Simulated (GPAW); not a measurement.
Planning a run of GPAW 26.7.0 on Ga2O3 (R-3c). The input:

```python
import json
import numpy as np
from gpaw.mpi import world
from gpaw import GPAW

path = [[0.000000, 0.000000, 0.000000],
    [0.062500, 0.062500, 0.062500],
    [0.125000, 0.125000, 0.125000],
    [0.187500, 0.187500, 0.187500],
    [0.250000, 0.250000, 0.250000],
    [0.312500, 0.312500, 0.312500],
    [0.375000, 0.375000, 0.375000],
    [0.437500, 0.437500, 0.437500],
    [0.500000, 0.500000, 0.500000],
    [0.533039, 0.466961, 0.500000],
    [0.566078, 0.433922, 0.500000],
    [0.599118, 0.400882, 0.500000],
    [0.632157, 0.367843, 0.500000],
    [0.665196, 0.334804, 0.500000],
    [0.698235, 0.301765, 0.500000],
    [0.731275, 0.268725, 0.500000],
    [0.764314, 0.235686, 0.500000],
    [0.500000, -0.235686, 0.235686],
    [0.500000, -0.206225, 0.206225],
    [0.500000, -0.176765, 0.176765],
    [0.500000, -0.147304, 0.147304],
    [0.500000, -0.117843, 0.117843],
    [0.500000, -0.088382, 0.088382],
    [0.500000, -0.058922, 0.058922],
    [0.500000, -0.029461, 0.029461],
    [0.500000, 0.000000, 0.000000],
    [0.437500, 0.000000, 0.000000],
    [0.375000, 0.000000, 0.000000],
    [0.312500, 0.000000, 0.000000],
    [0.250000, 0.000000, 0.000000],
    [0.187500, 0.000000, 0.000000],
    [0.125000, 0.000000, 0.000000],
    [0.062500, 0.000000, 0.000000],
    [0.000000, 0.000000, 0.000000],
    [0.045980, -0.045980, 0.000000],
    [0.091961, -0.091961, 0.000000],
    [0.137941, -0.137941, 0.000000],
    [0.183922, -0.183922, 0.000000],
    [0.229902, -0.229902, 0.000000],
    [0.275882, -0.275882, 0.000000],
    [0.321863, -0.321863, 0.000000],
    [0.367843, -0.367843, 0.000000],
    [0.632157, 0.000000, 0.367843],
    [0.615637, 0.000000, 0.384363],
    [0.599118, 0.000000, 0.400882],
    [0.582598, 0.000000, 0.417402],
    [0.566078, 0.000000, 0.433922],
    [0.549559, 0.000000, 0.450441],
    [0.533039, 0.000000, 0.466961],
    [0.516520, 0.000000, 0.483480],
    [0.500000, 0.000000, 0.500000],
    [0.437500, 0.000000, 0.437500],
    [0.375000, 0.000000, 0.375000],
    [0.312500, 0.000000, 0.312500],
    [0.250000, 0.000000, 0.250000],
    [0.187500, 0.000000, 0.187500],
    [0.125000, 0.000000, 0.125000],
    [0.062500, 0.000000, 0.062500],
    [0.000000, 0.000000, 0.000000]]
calc = GPAW('gs.gpw').fixed_density(kpts=path,
    symmetry='off',
    nbands=34,
    convergence={'bands': 30},
    txt='bands.txt')
res = {}
kpts = calc.get_ibz_k_points()
res['kpts'] = kpts
res['eigenvalues'] = [calc.get_eigenvalues(kpt=k) for k in range(len(kpts))]
res['n_electrons'] = calc.get_number_of_electrons()

if world.rank == 0:
    with open('result.json', 'w') as f:
        json.dump(res, f, default=lambda x: x.tolist())
```

```sh
mpirun -n 4 gpaw python run.py
```

**Question.** How long will it take on 4 MPI ranks of Arm Neoverse V1, shared host, and how much memory?

It took 39 s; on shared hardware allow 20 s to 79 s. Peak host memory was 1.1 GiB.

[Paths, hosts, dates, memory and timing lines, banners, echoed tables and standing remarks are left out of the program output.]

[Logs are printed without paths, hosts, clocks, repeated set-up lines and the standing remarks that a program may print on its own settings, such as how far it seeks lower states.]

[Runs of the session that timed out or met a known fault of the program may be left out.]

[Hosts, paths, dates, database ids (printed as entryN), source tags and the programs' standing remarks are cut or masked in the printed files.]
